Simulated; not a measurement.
# NaCl (Fm-3m): phonons and vibrational spectra

Wanted: phonon frequencies of NaCl (Fm-3m) and what follows from them.

Method: DFT PBEsol, scalar-relativistic, plane waves, PAW.

The database entry behind the starting cell differs from later determinations by our own check (an axis about 0.4 % short against later determinations), so it need not match the best structure at ambient conditions.

## 1. The starting structure

The structure is cubic, space group Fm-3m (No. 225). The conventional cell has a = 5.620 Å, b = 5.620 Å, c = 5.620 Å, α = 90.00°, β = 90.00°, γ = 90.00°. Nearest to Na lie 6 Cl at 2.81 Å. Nearest to Cl lie 6 Na at 2.81 Å. Farther neighbours and most contacts between anions are not listed.

As a file:

```cif
data_structure
_symmetry_space_group_name_H-M 'Fm-3m'
_symmetry_Int_Tables_number 225
_cell_length_a 5.6200
_cell_length_b 5.6200
_cell_length_c 5.6200
_cell_angle_alpha 90.000
_cell_angle_beta 90.000
_cell_angle_gamma 90.000
_cell_volume 177.50
loop_
_atom_site_label
_atom_site_type_symbol
_atom_site_symmetry_multiplicity
_atom_site_Wyckoff_symbol
_atom_site_fract_x
_atom_site_fract_y
_atom_site_fract_z
_atom_site_occupancy
Na1 Na 4 a 0.00000 0.00000 0.00000 1
Cl1 Cl 4 b 0.50000 0.00000 0.00000 1
```

## 2. Bringing the structure to rest

The cell and atoms are relaxed, since residual forces and stress would shift the frequencies.

input.yaml reads:

```yaml
crystal:
  lattice:
    - [0.0, 2.81, 2.81]
    - [2.81, 0.0, 2.81]
    - [2.81, 2.81, 0.0]
  atoms:
    - { symbol: Na, position: [0.0, 0.0, 0.0] }
    - { symbol: Cl, position: [0.5, 0.5, 0.5] }
kpoints:
  mp_grid: { grid: [6, 6, 6] }
hamiltonian:
  xc: pbesol
scf:
  occupations: { method: gaussian, width: 0.02 }
output:
  forces: true
  stress: true
  eigenvalues: true
  write_density: true
  write_potential: true
  elf: true
  volumetric_format: npy
relax:
  adjacent_minimum: "off"
  f_tol: 0.005
  max_steps: 80
  cell: { stress_tol: 0.05 }
```

Run with:

```bash
> dft run input.yaml --threads 4 --pin off --max-ram 15360MiB --backend cpu --events-out ev --progress --plain --runs-dir out
```

Numbers of over 12 decimals in the logs are rounded to 6 here.

The log of the run:

```text
Engine: dft, aarch64-unknown-linux-gnu
Pseudopotentials: kind: paw
Pseudopotential: Na, paw, valence charge 9, recommended cutoff 420 eV (normal), Na.paw
Pseudopotential: Cl, paw, valence charge 7, recommended cutoff 420 eV (normal), Cl.paw
Functional definition: PBEsol
  exchange = pbesol_x
  correlation = pbesol_c
Crystal: 2 atoms, lattice volume = 44.376 Å³
Basis set: ecut = 420 eV, 893 PW (Γ), exchange–correlation on 54×54×54 points (8 copies of the dense FFT grid, shifted against one another)
Bands: 12, of which v1, the nominal top of the filled ones, is band 8 counted from 1 (7 counted from 0)
Symmetry: 48 space group operations
Space group: Fm-3m (ITA 225), of the structure as read, at distance tolerance 3.5e-5 Å
k-points: 16 of 216
Non-local potential: Na, projectors of the file, l = 0: 3, l = 1: 2, l = 2: 1
Non-local potential: Cl, projectors of the file, l = 0: 2, l = 1: 2, l = 2: 2
PAW form: soft (Blöchl's): semilocal exchange-correlation on the pseudo side does not see the compensation charge
PAW frozen core: Na, regenerated for the run's functional, and the local potential with it (the file was generated under x = pbe(κ = 0.804, μ = 0.219515), c = pbe(β = 0.066725))
PAW frozen core: Cl, regenerated for the run's functional, and the local potential with it (the file was generated under x = pbe(κ = 0.804, μ = 0.219515), c = pbe(β = 0.066725))
PAW one-centre angular grid: Na, 110 points (default); XC on 64 Gauss nodes
PAW one-centre angular grid: Cl, 110 points (default); XC on 64 Gauss nodes
Initial density: superposition of atomic densities (neutral atoms: chi_scale 0, normalization atom), corrected by the library's trained network
Initial wavefunctions: pseudopotential atomic-orbital guess
Functional: x = pbesol(κ = 0.804, μ = 0.123457), c = pbesol(β = 0.046)
SCF iter   1: F=—  HF=-2540.289121 eV  |F-HF|=—  |Δ(HF+E_count)|=         —  Δρ=2.79e-3  dr2=3.74e-3  ethr=1.77e-3  ⟨swp⟩=6.0  Hψ=1126  notcnv=0
preconditioner: auto → none  [insulator: Δε(μ)=4.919 eV  Ē_g=20.728 eV  σ=0.020 eV  W_gap=1.00  n_scr=14 (ndim 8)  ℏωp=20.9 eV  f_vac=0.032  D(μ)=0.00/eV (n_scr^D=0)  ε∞_Penn≈2.0]
SCF iter   2: F=—  HF=-2540.286485 eV  |F-HF|=—  |Δ(HF+E_count)|=   2.64e-3  Δρ=1.26e-3  dr2=8.93e-4  ethr=2.34e-5  ⟨swp⟩=2.6  Hψ=482  notcnv=0
SCF iter   3: F=—  HF=-2540.286449 eV  |F-HF|=—  |Δ(HF+E_count)|=   3.53e-5  Δρ=8.77e-4  dr2=4.86e-4  ethr=5.58e-6  ⟨swp⟩=2.2  Hψ=332  notcnv=0
SCF iter   4: F=—  HF=-2540.286280 eV  |F-HF|=—  |Δ(HF+E_count)|=   1.69e-4  Δρ=2.15e-4  dr2=2.24e-5  ethr=3.04e-6  ⟨swp⟩=2.0  Hψ=240  notcnv=0
SCF iter   5: F=—  HF=-2540.286310 eV  |F-HF|=—  |Δ(HF+E_count)|=   2.96e-5  Δρ=5.08e-5  dr2=2.04e-6  ethr=1.40e-7  ⟨swp⟩=2.2  Hψ=268  notcnv=0
SCF iter   6: F=—  HF=-2540.286310 eV  |F-HF|=—  |Δ(HF+E_count)|=   4.35e-7  Δρ=1.82e-5  dr2=2.62e-7  ethr=1.28e-8  ⟨swp⟩=2.1  Hψ=230  notcnv=0
SCF iter   7: F=-2540.286310 eV  HF=-2540.286310 eV  |F-HF|=6.90e-9  |Δ(HF+E_count)|=   6.27e-8  Δρ=3.72e-6  dr2=1.09e-8  ethr=6.25e-10  ⟨swp⟩=8.1  Hψ=940  notcnv=0
SCF 1 converged in 7 iterations: F = -2540.286310 eV  dr2 = 1.09e-8
  greatest PAW one-centre occupation: 0.999 electrons in one spin orbital (limit 2), on the Na atom at site 0 (counted from 0), in its partial waves of l = 0
relax step   1: F+E_penalty+E_count = -2540.28630952 eV  Δ(F+E_penalty+E_count) = +0.000e0 eV  max|allowed force component| = 7.905e-30 eV/Å  Δτ_max = 0.0000 Å  P = -0.242 GPa  Ω = 44.376 Å³  (7 SCF iters, dr2 threshold 1.00e-7 eV, accepted)
Crystal: 2 atoms, lattice volume = 44.098 Å³
Basis set: ecut = 420 eV, 869 PW (Γ), exchange–correlation on 54×54×54 points (8 copies of the dense FFT grid, shifted against one another)
Initial density: handed on by an earlier stage of this run
Initial wavefunctions: those handed on with the density
iter 1 solved again at ethr=2.74e-7 eV; its pass at ethr=3.10e-3 eV (dr2=4.38e-5 eV) is discarded
SCF iter   1: F=—  HF=-2540.286590 eV  |F-HF|=—  |Δ(HF+E_count)|=         —  Δρ=2.54e-4  dr2=4.11e-5  ethr=2.74e-7  ⟨swp⟩=2.4  Hψ=1317  notcnv=0
preconditioner: auto → none  [insulator: Δε(μ)=4.992 eV  Ē_g=20.792 eV  σ=0.020 eV  W_gap=1.00  n_scr=14 (ndim 8)  ℏωp=20.9 eV  f_vac=0.021  D(μ)=0.00/eV (n_scr^D=0)  ε∞_Penn≈2.0]
SCF iter   2: F=—  HF=-2540.286599 eV  |F-HF|=—  |Δ(HF+E_count)|=   9.46e-6  Δρ=1.10e-4  dr2=4.14e-6  ethr=2.57e-7  ⟨swp⟩=2.0  Hψ=304  notcnv=0
SCF iter   3: F=—  HF=-2540.286598 eV  |F-HF|=—  |Δ(HF+E_count)|=   1.40e-6  Δρ=4.32e-5  dr2=5.64e-7  ethr=2.58e-8  ⟨swp⟩=2.0  Hψ=256  notcnv=0
SCF iter   4: F=-2540.286598 eV  HF=-2540.286598 eV  |F-HF|=6.29e-9  |Δ(HF+E_count)|=   1.68e-7  Δρ=5.35e-6  dr2=1.89e-8  ethr=9.14e-10  ⟨swp⟩=8.0  Hψ=1225  notcnv=0
SCF 2 converged in 4 iterations: F = -2540.286598 eV  dr2 = 1.89e-8
relax step   2: F+E_penalty+E_count = -2540.28659771 eV  Δ(F+E_penalty+E_count) = -2.882e-4 eV  max|allowed force component| = 2.610e-29 eV/Å  Δτ_max = 0.0000 Å  P = -0.084 GPa  Ω = 44.098 Å³  energy of the carried Pulay correction = +3.881e-6 eV  (4 SCF iters, dr2 threshold 1.46e-7 eV, accepted)
Crystal: 2 atoms, lattice volume = 43.950 Å³
iter 1 solved again at ethr=7.49e-8 eV; its pass at ethr=3.10e-3 eV (dr2=1.20e-5 eV) is discarded
SCF iter   1: F=—  HF=-2540.286614 eV  |F-HF|=—  |Δ(HF+E_count)|=         —  Δρ=1.35e-4  dr2=1.12e-5  ethr=7.49e-8  ⟨swp⟩=2.4  Hψ=1316  notcnv=0
preconditioner: auto → none  [insulator: Δε(μ)=5.007 eV  Ē_g=20.800 eV  σ=0.020 eV  W_gap=1.00  n_scr=14 (ndim 8)  ℏωp=21.0 eV  f_vac=0.018  D(μ)=0.00/eV (n_scr^D=0)  ε∞_Penn≈2.0]
SCF iter   2: F=—  HF=-2540.286638 eV  |F-HF|=—  |Δ(HF+E_count)|=   2.41e-5  Δρ=5.88e-5  dr2=1.20e-6  ethr=7.02e-8  ⟨swp⟩=2.5  Hψ=335  notcnv=0
SCF iter   3: F=—  HF=-2540.286638 eV  |F-HF|=—  |Δ(HF+E_count)|=   3.81e-7  Δρ=2.20e-5  dr2=1.47e-7  ethr=7.52e-9  ⟨swp⟩=2.0  Hψ=247  notcnv=0
SCF iter   4: F=-2540.286638 eV  HF=-2540.286638 eV  |F-HF|=1.57e-9  |Δ(HF+E_count)|=   3.44e-8  Δρ=2.98e-6  dr2=5.87e-9  ethr=1.11e-10  ⟨swp⟩=5.3  Hψ=1060  notcnv=0
SCF 3 converged in 4 iterations: F = -2540.286638 eV  dr2 = 5.87e-9
relax step   3: F+E_penalty+E_count = -2540.28663793 eV  Δ(F+E_penalty+E_count) = -4.022e-5 eV  max|allowed force component| = 3.640e-30 eV/Å  Δτ_max = 0.0000 Å  P = +0.002 GPa  Ω = 43.950 Å³  energy of the carried Pulay correction = +5.950e-6 eV  (4 SCF iters, dr2 threshold 1.78e-8 eV, accepted)
Initial wavefunctions: pseudopotential atomic-orbital guess (no wavefunctions were taken with the density)
iter 1 solved again at ethr=4.66e-6 eV; its pass at ethr=3.10e-3 eV (dr2=7.45e-4 eV) is discarded
SCF iter   1: F=—  HF=-2540.286611 eV  |F-HF|=—  |Δ(HF+E_count)|=         —  Δρ=6.69e-6  dr2=2.14e-8  ethr=4.66e-6  ⟨swp⟩=2.7  Hψ=1591  notcnv=0
eigensolver tolerance schedule: the retry pair's looser diagonalisation over-reported the residual by 34783.53 of it (diagonalisation noise at an unbounded share of the residual, at the tolerance the schedule requests for it); recorded, not acted on — ethr = c·dr2/N_el stays at c = 1.0e-1
preconditioner: auto → none  [insulator: Δε(μ)=5.011 eV  Ē_g=20.796 eV  σ=0.020 eV  W_gap=1.00  n_scr=14 (ndim 8)  ℏωp=21.0 eV  f_vac=0.018  D(μ)=0.00/eV (n_scr^D=0)  ε∞_Penn≈2.0]
SCF iter   2: F=—  HF=-2540.286632 eV  |F-HF|=—  |Δ(HF+E_count)|=   2.15e-5  Δρ=5.08e-6  dr2=9.15e-9  ethr=1.34e-10  ⟨swp⟩=2.7  Hψ=382  notcnv=0
SCF iter   3: F=—  HF=-2540.286632 eV  |F-HF|=—  |Δ(HF+E_count)|=   3.27e-9  Δρ=2.31e-6  dr2=1.37e-9  ethr=5.72e-11  ⟨swp⟩=2.4  Hψ=308  notcnv=0
SCF iter   4: F=—  HF=-2540.286632 eV  |F-HF|=—  |Δ(HF+E_count)|=  7.39e-10  Δρ=2.01e-6  dr2=1.39e-9  ethr=8.57e-12  ⟨swp⟩=2.0  Hψ=320  notcnv=0
SCF iter   5: F=—  HF=-2540.286632 eV  |F-HF|=—  |Δ(HF+E_count)|=  4.56e-10  Δρ=1.03e-6  dr2=4.08e-10  ethr=8.57e-12  ⟨swp⟩=2.0  Hψ=311  notcnv=0
SCF iter   6: F=—  HF=-2540.286632 eV  |F-HF|=—  |Δ(HF+E_count)|=  1.51e-10  Δρ=3.99e-7  dr2=5.60e-11  ethr=2.55e-12  ⟨swp⟩=2.2  Hψ=307  notcnv=0
SCF iter   7: F=-2540.286632 eV  HF=-2540.286632 eV  |F-HF|=4.09e-12  |Δ(HF+E_count)|=  2.14e-11  Δρ=1.25e-7  dr2=5.16e-12  ethr=1.00e-12  ⟨swp⟩=5.0  Hψ=698  notcnv=0
SCF 4 converged in 7 iterations: F = -2540.286632 eV  dr2 = 5.16e-12
relax step   4: F+E_penalty+E_count = -2540.28663201 eV  Δ(F+E_penalty+E_count) = +5.914e-6 eV  max|allowed force component| = 2.745e-30 eV/Å  Δτ_max = 0.0000 Å  P = +0.002 GPa  Ω = 43.950 Å³  stress off target by 2.01e-3 GPa  SCF on the basis re-selected at this cell (its energy is not comparable with the rows above)  (7 SCF iters)
basis re-selected at this cell: Δ(F+E_penalty+E_count) = +5.914e-6 eV, ΔP = +0.000 GPa vs the last step (what re-selecting the basis moved, of the pressure what is left beyond the Pulay correction that the steps carried, after the strain that the cell walked since its last selection, with what the two solves' SCF thresholds leave and, on support functions, any second-order correction that the steps lacked; it is no m [...]
SCF converged after 7 iterations
Free energy (F): -2540.286632 eV
Harris-Foulkes:  -2540.286632 eV  (|F-HF|=4.09e-12)
Internal energy: -2540.286632 eV  (E = F + TS)
E sigma→0 (E₀):  -2540.286632 eV
Fermi energy:    3.708924 eV
--- Per-component energies (eV) ---
  E_band       = -231.448062
  E_kinetic    = 282.627556
  E_local      = -1519.374198  (includes V_loc(G=0)·N_el)
  E_nonlocal   = 144.823288
  E_hartree    = 534.340935
  E_xc         = -145.002328
  E_vxc        = -171.859567  (∫ρ·V_xc dr)
  E_paw        = -895.323310  (= ΣΔE_a)
  E_vpaw       = -36.347119  (= ΣTr[D̂ρ^β])
  E_aug_tail   = 0.000080  (compensation charges beyond the density's cutoff)
  E_ewald      = -942.511783
  E_core_change = 0.133126  (= ΣΔE_core)
  E_smearing   = -0.000000  (= −TS)
  E_closure    = -0.000000  (closes the sum)
  Σ components = -2540.286632   (vs F -2540.286632, Δ=0.00e0)
--- Forces (eV/Å), atoms counted from 1 ---
  atom   1  Na    -0.00000000     0.00000000    -0.00000000
  atom   2  Cl     0.00000000    -0.00000000     0.00000000
  max |Σ_I F_I| component: 5.03e-30 eV/Å
--- Stress (GPa, compression-positive) ---
        0.002006      -0.000000      -0.000000
        0.000000       0.002006       0.000000
       -0.000000      -0.000000       0.002006
  P = ⅓ Tr σ = 0.0020 GPa (0.020 kbar)
--- Band table (eV; the first three rows and the last of 16) ---
  k-point 0: bands = [... 4 lower, -11.4845, 1.2035, 1.2035, 1.2035, 6.2142, 12.1177, 12.1177, 12.1177]
  k-point 1: bands = [... 4 lower, -11.3977, 0.5653, 1.1299, 1.1299, 7.0489, 11.3389, 12.4081, 12.4081]
  k-point 2: bands = [... 4 lower, -11.2160, -0.4133, 0.9899, 0.9899, 8.1280, 11.2087, 12.2433, 12.2433]
  k-point 15: bands = [... 4 lower, -11.0568, -0.3170, 0.2382, 0.4482, 9.5423, 9.8978, 11.6007, 13.1982]
--- Relaxed structure (3 steps of the walk, 3 accepted, 1 SCFs on fresh bases) ---
  F+E_penalty+E_count = -2540.28663201 eV   max|allowed force component| = 2.745e-30 eV/Å   (the final SCF, on the basis selected at the relaxed cell)
  cell:  # Å, volume = 43.9499 Å³
    - [0, 2.800976, 2.800976]
    - [2.800976, 0, 2.800976]
    - [2.800976, 2.800976, 0]
  atoms:
    - { symbol: Na, position: [0, 0, 0] }
    - { symbol: Cl, position: [0.5, 0.5, 0.5] }
```

Run time: 1.1 s. Hardware: 4 threads of Arm Neoverse V2, shared host; peak memory 0.28 GiB; 3 s of CPU time.

Relaxation path:

```tsv
step	energy less that of the first step (eV)	largest force component (eV/Å)	pressure (GPa)	volume (Å³)
1	0.0000	0.0000	-0.24	44.38
2	-0.0003	0.0000	-0.08	44.10
3	-0.0003	0.0000	0.00	43.95
4*	-0.0003	0.0000	0.00	43.95
```

Relaxation steps marked * repeat the geometry before them on a plane-wave basis chosen anew for their cell, so energy and pressure can jump there.

The run keeps the 48 symmetry operations that it works with, so distortions that break them were not tested.

```tsv
conventional cell, symmetrised	before	after	change
a (Å)	5.620	5.602	-0.3 %
b (Å)	5.620	5.602	-0.3 %
c (Å)	5.620	5.602	-0.3 %
volume (Å³/atom)	22.19	21.97	-1.0 %
```

Final coordinates:

```cif
data_structure
_symmetry_space_group_name_H-M 'P 1'
_symmetry_Int_Tables_number 1
_cell_length_a 3.9612
_cell_length_b 3.9612
_cell_length_c 3.9612
_cell_angle_alpha 60.000
_cell_angle_beta 60.000
_cell_angle_gamma 60.000
_cell_volume 43.95
loop_
_atom_site_label
_atom_site_type_symbol
_atom_site_fract_x
_atom_site_fract_y
_atom_site_fract_z
_atom_site_occupancy
Na1 Na 0.00000 0.00000 0.00000 1
Cl2 Cl 0.50000 0.50000 0.50000 1
```

This step gave:

```
pressure           : 0.002006 GPa
gap on the k-mesh  : 5.011 eV
volume per atom    : 21.97 Å³
direct gap on mesh : 5.011 eV
```

ELF in the ac plane of the conventional cell at fractional y = 0.000, with atoms of Na and Cl within 0.2 Å of it. It is the smooth field of the valence electrons, not physical close to the nuclei.

Ten even steps from '0' (0.02) to '9' (0.86), each cell a mean:
```
4620699769982055
5400589999972025
1000268999840000
2210025665310022
8862000000001478
9996100232003899
8998204665205999
4898215436306996
6998205546206997
9997202554005899
9984000010002689
6531002222100256
0000147888620000
3200389999961002
6520599989982046
3630699648982154
```
Columns run along a (5.6 Å), rows up along c (5.6 Å), edges of the conventional cell, whose origin can differ from the input's. Atoms in or near the plane, at fractional coordinates: Na at (0.00, 0.00), Na at (0.50, 0.50), Cl at (0.50, 0.00), Cl at (0.00, 0.50).

Electrostatic potential energy in the ac plane of the conventional cell at fractional y = 0.000, with atoms of Na and Cl within 0.2 Å of it. With pseudopotentials it is smooth inside the atoms' cores, unlike the true potential.

Ten even steps from '0' (-57 eV) to '9' (7 eV), each cell a mean:
```
0389984112799961
5799997446899986
9999999889999999
9999999999999999
9999999999999999
6899999888999987
2489997326899962
0269995002899841
1279996103899841
4689998657999974
8999999999999998
9999999999999999
9999999999999999
8899998768999998
2689996224899973
0289984102699950
```
Columns run along a (5.6 Å; values clipped at the 3rd and 97th percentile), rows up along c (5.6 Å), edges of the conventional cell, whose origin can differ from the input's. Atoms in or near the plane, at fractional coordinates: Na at (0.00, 0.00), Na at (0.50, 0.50), Cl at (0.50, 0.00), Cl at (0.00, 0.50).

Valence density in the ac plane of the conventional cell at fractional y = 0.000, with atoms of Na and Cl within 0.2 Å of it. It is the smooth field of the valence electrons, not physical close to the nuclei.

Ten steps, logarithmic in the rise over the least value, from '_' (0 e/Å³) to '@' (17 e/Å³), each cell a mean:
```
@@##::__..--======++==::____++%%
++--______::--======--..____..++
..________..::----::..__________
______________......____________
::....______________________..::
==--::..______::::..______..--==
====--..____--####++..__..::==++
::====::__..++@@@@##::__..--====
==++==::____++%%@@##::__..--====
====--..____..++++--______::--==
--::..__________..________..::--
....__________________________..
____________..::::....__________
::..______..--====--::..______::
##++..__..::==++====--..____--##
@@##::__..--====::====::__..++@@
```
Columns run along a (5.6 Å), rows up along c (5.6 Å), edges of the conventional cell, whose origin can differ from the input's. Atoms in or near the plane, at fractional coordinates: Na at (0.00, 0.00), Na at (0.50, 0.50), Cl at (0.50, 0.00), Cl at (0.00, 0.50).

In this step the volume went from 22.19 to 21.97 Å³/atom.

## 3. Tight relaxation

Phonons need a cell at rest on their own settings, so the relaxation is repeated with tight tolerances on forces and stress on the k mesh and occupations of the first response run.

input.yaml reads:

```yaml
crystal:
  lattice:
    - [0.0, 2.8009764335, 2.8009764335]
    - [2.8009764335, 0.0, 2.8009764335]
    - [2.8009764335, 2.8009764335, 0.0]
  atoms:
    - { symbol: Na, position: [0.0, 0.0, 0.0] }
    - { symbol: Cl, position: [0.5, 0.5, 0.5] }
kpoints:
  mp_grid: { grid: [6, 6, 6] }
hamiltonian:
  xc: pbesol
scf:
  occupations: { method: fixed }
output:
  forces: true
  stress: true
  eigenvalues: true
relax:
  adjacent_minimum: "off"
  f_tol: 0.001
  max_steps: 60
  cell: { stress_tol: 0.01 }
```

The log of the run:

```text
[...]
Crystal: 2 atoms, lattice volume = 43.950 Å³
Basis set: ecut = 420 eV, 869 PW (Γ), exchange–correlation on 54×54×54 points (8 copies of the dense FFT grid, shifted against one another)
Bands: 12, of which v1, the nominal top of the filled ones, is band 8 counted from 1 (7 counted from 0)
Symmetry: 48 space group operations
[...]
k-points: 16 of 216
[...]
k-point 15: bands = [... 4 lower, -11.0568, -0.3170, 0.2382, 0.4482, 9.5423, 9.8978, 11.6007, 13.1982]
--- Relaxed structure (1 steps of the walk, 1 accepted, 1 SCFs on fresh bases) ---
[...]
cell:  # Å, volume = 43.9499 Å³
    - [0.0, 2.8009764335, 2.8009764335]
    - [2.8009764335, 0.0, 2.8009764335]
    - [2.8009764335, 2.8009764335, 0.0]
  atoms:
    - { symbol: Na, position: [0.0, 0.0, 0.0] }
    - { symbol: Cl, position: [0.500000, 0.500000, 0.500000] }
[key lines of the parts left out:]
SCF converged after 7 iterations
Free energy (F): -2540.286632 eV
Fermi energy:    1.203532 eV
P = ⅓ Tr σ = 0.0020 GPa (0.020 kbar)
```

The job ended after 0.61 s (4 threads; peak memory 0.27 GiB).

Little changed from the start: no atom moved by 0.005 Å and no cell edge by 0.1 %.

This step gave:

```
pressure : 0.002009 GPa
```

The forces vanish by symmetry and the pressure is 0.002 GPa, within the tolerances set. The cell now holds 21.97 Å³/atom.

(Continued in part 2 of 2.)

[Logs are printed without paths, hosts, clocks, repeated set-up lines and the standing remarks that a program may print on its own settings, such as how far it seeks lower states.]

[Hosts, paths, dates, database ids (printed as entryN), source tags and the programs' standing remarks are cut or masked in the printed files.]
